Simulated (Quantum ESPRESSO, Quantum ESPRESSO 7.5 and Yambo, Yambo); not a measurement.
**RbBr (Fm-3m): Bethe-Salpeter spectra with Yambo**

How far does the k mesh set the exciton binding of RbBr (Fm-3m)?

Program: Quantum ESPRESSO 7.5 and Yambo 5.3.0. Level of theory: PBE and many-body steps on it, plane waves. Results are calculated unless marked as measured.

The database entry behind the starting cell differs from later determinations by our own check (about 0.5 % short), so it need not match the best structure at ambient conditions.

**1. The starting structure**

The structure is cubic, space group Fm-3m (No. 225). The conventional cell has a = 6.854 Å, b = 6.854 Å, c = 6.854 Å, α = 90.00°, β = 90.00°, γ = 90.00°. Nearest to Rb lie 6 Br at 3.43 Å. Br has 6 Rb at 3.43 Å nearest. Farther neighbours and most contacts between anions are not listed.

As a file:

```cif
data_structure
_symmetry_space_group_name_H-M 'Fm-3m'
_symmetry_Int_Tables_number 225
_cell_length_a 6.8540
_cell_length_b 6.8540
_cell_length_c 6.8540
_cell_angle_alpha 90.000
_cell_angle_beta 90.000
_cell_angle_gamma 90.000
_cell_volume 321.98
loop_
_atom_site_label
_atom_site_type_symbol
_atom_site_symmetry_multiplicity
_atom_site_Wyckoff_symbol
_atom_site_fract_x
_atom_site_fract_y
_atom_site_fract_z
_atom_site_occupancy
Rb1 Rb 4 a 0.00000 0.00000 0.00000 1
Br1 Br 4 b 0.50000 0.00000 0.00000 1
```

The cell and positions come from the Crystallography Open Database and are kept as given unless a step says otherwise.

**2. Empty states on the mesh, 4×4×4 mesh, 131 bands**

This step: Quantum ESPRESSO 7.5; DFT, PBE, plane waves, norm-conserving pseudopotentials.

The sums over transitions need many empty states on a uniform mesh; this step solves for them.

The input, pw.in:

```
&control
  calculation = 'nscf'
  prefix = 'x'
  outdir = 'o'
  pseudo_dir = 'pseudo'
/
&system
  ibrav = 0
  nat = 2
  ntyp = 2
  ecutwfc = 76.0
  nbnd = 131
  force_symmorphic = .true.
/
&electrons
  conv_thr = 1e-9
  electron_maxstep = 80
  diago_full_acc = .true.
  diago_thr_init = 5e-6
/
ATOMIC_SPECIES
  Rb 85.468 Rb.upf
  Br 79.904 Br.upf
CELL_PARAMETERS angstrom
  0.0000000000 3.4270000000 3.4270000000
  3.4270000000 0.0000000000 3.4270000000
  3.4270000000 3.4270000000 -0.0000000000
ATOMIC_POSITIONS crystal
  Rb 0.0000000000 0.0000000000 0.0000000000
  Br 0.5000000000 0.5000000000 0.5000000000
K_POINTS automatic
  4 4 4 0 0 0
```

The run is started by

```
OMP_NUM_THREADS=1 mpirun -n 4 pw.x -nk 4 -in pw.in > pw.out
```

Output:

```text
Program PWSCF v.7.5 starts

     This program is part of the open-source Quantum ESPRESSO suite
     for quantum simulation of materials; please cite
         "P. Giannozzi et al., J. Phys.:Condens. Matter 21 395502 (2009);
         "P. Giannozzi et al., J. Phys.:Condens. Matter 29 465901 (2017);
         "P. Giannozzi et al., J. Chem. Phys. 152 154105 (2020);
     in publications or presentations arising from this work. More details at

     Atomic positions and unit cell read from directory:
     o/x.save/

     Message from routine setup:
[...]
k =-0.3536-0.3536 0.3536 (  6116 PWs)   bands (ev):

[...]
46.1279  46.1888  46.2049  49.0310  49.9487  51.7198  51.7198  52.7416
     [... 5 further rows ...]
    69.1494  69.4130  69.6386  69.6386  70.1184  73.1946  73.1946  74.0750
    74.0750  74.2586  74.3594

          k = 0.3536 0.0000 0.0000 (  6102 PWs)   bands (ev):

     [... further k-points ...]

     highest occupied, lowest unoccupied level (ev):     2.1322    6.4965

     XML data file, pseudopotentials, collected wavefunctions

=------------------------------------------------------------------------------=
   JOB DONE.
=------------------------------------------------------------------------------=
```

Wall time 18 s (4 MPI ranks of Arm Neoverse V1, shared host); peak memory 0.49 GiB.

This step gave:

| Property | Result |
| --- | --- |
| gap | 4.364 eV |
| k of the valence top | 0, 0, 0 |
| k of the conduction bottom | 0, 0, 0 |
| least direct gap | 4.364 eV |
| k points computed | 8 |
| lowest point of the top converged band, above the valence top | 70.4349 eV |

On this mesh the gap is 4.364 eV.

The density comes from a self-consistent run that is not shown.

**3. Conversion and set-up**

This step: Yambo 5.3.0; conversion and set-up on PBE, plane waves, norm-conserving pseudopotentials.

The states are converted to the many-body program's format and the q mesh is built.

The run is started by

```
(cd o/x.save; p2y > p2y.log; mv SAVE ../..); yambo > setup.log
```

Output:

```text
 Yambo, version 5.3.0

 [02] CORE Variables Setup
 =========================

  [02.01] Unit cells
  ==================

  Cell kind             :  FCC
  Atoms in the cell     :  Rb  Br
  number of Rb atoms    :  1
  number of Br atoms    :  1

  List of atomic masses
  Mass of Rb    :  85.46800
  Mass of Br    :  79.90400

  List of atomic coordinates    : [cc]
  Rb1       :  0.000000  0.000000  0.000000  order 1
  Br1       :  6.476091  6.476091  6.476091  order 2

  Alat factors          :  6.476091  6.476091  6.476091 [a.u.]
  Direct lattice volume :  543.2114 [a.u.]
[...]
==========================================

 IBZ Q-points                                      :   8
 BZ  Q-points                                      :   64

 K/Q-points units:
 rlu = crystal or reduced units; cc = cartesian coordinates; iku = interal k-units

 Q [1]          [rlu]:  0.000000  0.000000  0.000000
 Q [2]          [rlu]:  0.20505E-16 -0.72508E-17  0.25000
 Q [3]          [rlu]: -0.41010E-16  0.14502E-16 -0.50000
[...]
Q [7]          [rlu]: -0.63786E-16 -0.50000     -0.50000
 Q [8]          [rlu]:  0.250000 -0.500000 -0.250000

  [03.01] X indexes
  =================

   [03.01.01] Sigma indexes
   ========================

 [06] Game Over & Game summary
```

**4. Screening and self-energy, 4×4×4 mesh, 131 bands, screening to 149.7 eV**

G0W0 replaces the xc potential by the self-energy, built once from these orbitals. Only a window of levels is corrected, while the sums run over the empty bands that the input names.

This step: G0W0 on PBE, plane waves, norm-conserving pseudopotentials.

The input, gw1.in:

```
HF_and_locXC
gw0
dyson
ppa
em1d
rim_cut
RandQpts= 1000000
RandGvec= 1 RL
EXXRLvcs= 76 Ry
VXCRLvcs= 304 Ry
Chimod= "HARTREE"
% BndsRnXp
 1 | 131 |
%
NGsBlkXp= 11 Ry
% LongDrXp
 1 | 1 | 1 |
%
% GbndRnge
 1 | 131 |
%
DysSolver= "n"
ExtendOut
PPAPntXp= 27.21138 eV
% QPkrange
 1 | 1 | 12 | 15 |
%
```

The run is started by

```
OMP_NUM_THREADS=1 mpirun -n 4 yambo -F gw1.in -J gw1 -C gw1 > gw1.log
```

Output:

```text
 Yambo, version 5.3.0

 [02] CORE Variables Setup
 =========================

  [... cell, symmetries and grids as in the set-up ...]

  [02.05] Energies & Occupations
  ==============================

  [X] === General ===
  [X] Electronic Temperature                        :  0.000000  0.000000 [eV K]
  [X] Bosonic    Temperature                        :  0.000000  0.000000 [eV K]
  [X] Finite Temperature mode                       : no
  [X] El. density                                   :  0.32300E+24 [cm-3]
[...]
Sx RL components                                 :   6081

   QP @ state[ 1 ] K range                          :  1  1
   QP @ state[ 1 ] b range                          :  12  15
   GF energies kind                                 : Perdew, Burke & Ernzerhof(X)+Perdew, Burke & Ernzerhof(C)
   GF WF`s kind                                     : Perdew, Burke & Ernzerhof(X)+Perdew, Burke & Ernzerhof(C)
   Xs energies kind                                 : Perdew, Burke & Ernzerhof(X)+Perdew, Burke & Ernzerhof(C)
   Xs WF`s kind                                     : Perdew, Burke & Ernzerhof(X)+Perdew, Burke & Ernzerhof(C)

 [11] Game Over & Game summary
```

Numbers from this step:

```yaml
g0w0_gap_on_the_points_computed: 7.505 eV
starting_gap_on_the_mesh: 4.364 eV
k_of_the_valence_top: 0, 0, 0
k_of_the_conduction_bottom: 0, 0, 0
least_direct_g0w0_gap_on_the_computed_points: 7.505 eV
```

The gap on the mesh goes from 4.36 eV to 7.50 eV, a correction of +3.14 eV.

The gap opens by 3.141 eV; the next steps shift the empty bands rigidly by 3.141 eV. The exciton steps add spin-orbit coupling, which this shift does not hold.

**5. Empty states on the mesh, 4×4×4 mesh, 62 bands**

This step: Quantum ESPRESSO 7.5; DFT, PBE with spin-orbit coupling, plane waves, norm-conserving pseudopotentials.

pw.in: that of step 2 with these lines changed.

```diff
@@ -11,4 +11,6 @@
   ecutwfc = 76.0
-  nbnd = 131
+  nbnd = 62
   force_symmorphic = .true.
+  noncolin = .true.
+  lspinorb = .true.
 /
```

The run is started by

```
OMP_NUM_THREADS=1 mpirun -n 4 pw.x -nk 4 -in pw.in > pw.out
```

Output:

```text
[banner, memory and clock lines left out]
Program PWSCF v.7.5 starts

     Atomic positions and unit cell read from directory:
     o/x.save/

     Message from routine setup:
     using ibrav=0 with symmetry is DISCOURAGED, use correct ibrav instead

     G-vector sticks info

     bravais-lattice index     =            0
     lattice parameter (alat)  =       9.1586  a.u.
     unit-cell volume          =     543.2114 (a.u.)^3
     number of atoms/cell      =            2
     number of atomic types    =            2
     number of electrons       =        26.00
[...]
k = 0.1768 0.1768-0.1768 (  6072 PWs)   bands (ev):

[...]
20.7416  20.7416  22.2480  22.2480  22.2821  22.2821

          k =-0.3536-0.3536 0.3536 (  6116 PWs)   bands (ev):

[...]
13.4360  13.4360  13.5032  13.5032  15.1729  15.1729  15.4331  15.4331
    15.4834  15.4834  18.7671  18.7671  20.6558  20.6558  21.5097  21.5097
    21.5142  21.5142  22.7317  22.7317  22.8140  22.8140

          k = 0.3536 0.0000 0.0000 (  6102 PWs)   bands (ev):

     [... further k-points ...]

     highest occupied, lowest unoccupied level (ev):     2.2964    6.4990

     XML data file, pseudopotentials, collected wavefunctions
```

Wall time 18 s (4 MPI ranks); peak memory 0.55 GiB.

Numbers from this step:

```yaml
gap: 4.203 eV
k_of_the_valence_top: 0, 0, 0
k_of_the_conduction_bottom: 0, 0, 0
least_direct_gap: 4.203 eV
k_points_computed: 8
lowest_point_of_the_top_converged_band_above_the_valence_top: 19.06 eV
```

On this mesh the gap is 4.203 eV.

The density comes from a self-consistent run that is not shown, made with spin-orbit coupling and fully relativistic files.

**6. Conversion and set-up**

This step: Yambo 5.3.0; conversion and set-up on PBE with spin-orbit coupling, plane waves, norm-conserving pseudopotentials.

The run is started by

```
(cd o/x.save; p2y > p2y.log; mv SAVE ../..); yambo > setup.log
```

Output:

```text
 Yambo, version 5.3.0

 [02] CORE Variables Setup
 =========================

  [02.01] Unit cells
  ==================

  Cell kind             :  FCC
  Atoms in the cell     :  Rb  Br
  number of Rb atoms    :  1
  number of Br atoms    :  1

  List of atomic masses
  Mass of Rb    :  85.46800
  Mass of Br    :  79.90400

  List of atomic coordinates    : [cc]
  Rb1       :  0.000000  0.000000  0.000000  order 1
  Br1       :  6.476091  6.476091  6.476091  order 2

  Alat factors          :  6.476091  6.476091  6.476091 [a.u.]
  Direct lattice volume :  543.2114 [a.u.]
[...]
==========================================

 IBZ Q-points                                      :   8
 BZ  Q-points                                      :   64

 K/Q-points units:
 rlu = crystal or reduced units; cc = cartesian coordinates; iku = interal k-units

 Q [1]          [rlu]:  0.000000  0.000000  0.000000
 Q [2]          [rlu]:  0.20505E-16 -0.72508E-17  0.25000
 Q [3]          [rlu]: -0.41010E-16  0.14502E-16 -0.50000
[...]
Q [7]          [rlu]: -0.63786E-16 -0.50000     -0.50000
 Q [8]          [rlu]:  0.250000 -0.500000 -0.250000

  [03.01] X indexes
  =================

   [03.01.01] Sigma indexes
   ========================

 [06] Game Over & Game summary
```

(Part 1 of 4 ends here.)

[Paths, hosts, dates, memory and timing lines, banners, echoed tables and standing remarks are left out of the program output.]

[Logs are printed without paths, hosts, clocks, repeated set-up lines and the standing remarks that a program may print on its own settings, such as how far it seeks lower states.]

[Runs of the session that timed out or met a known fault of the program may be left out.]

[Hosts, paths, dates, database ids (printed as entryN), source tags and the programs' standing remarks are cut or masked in the printed files.]
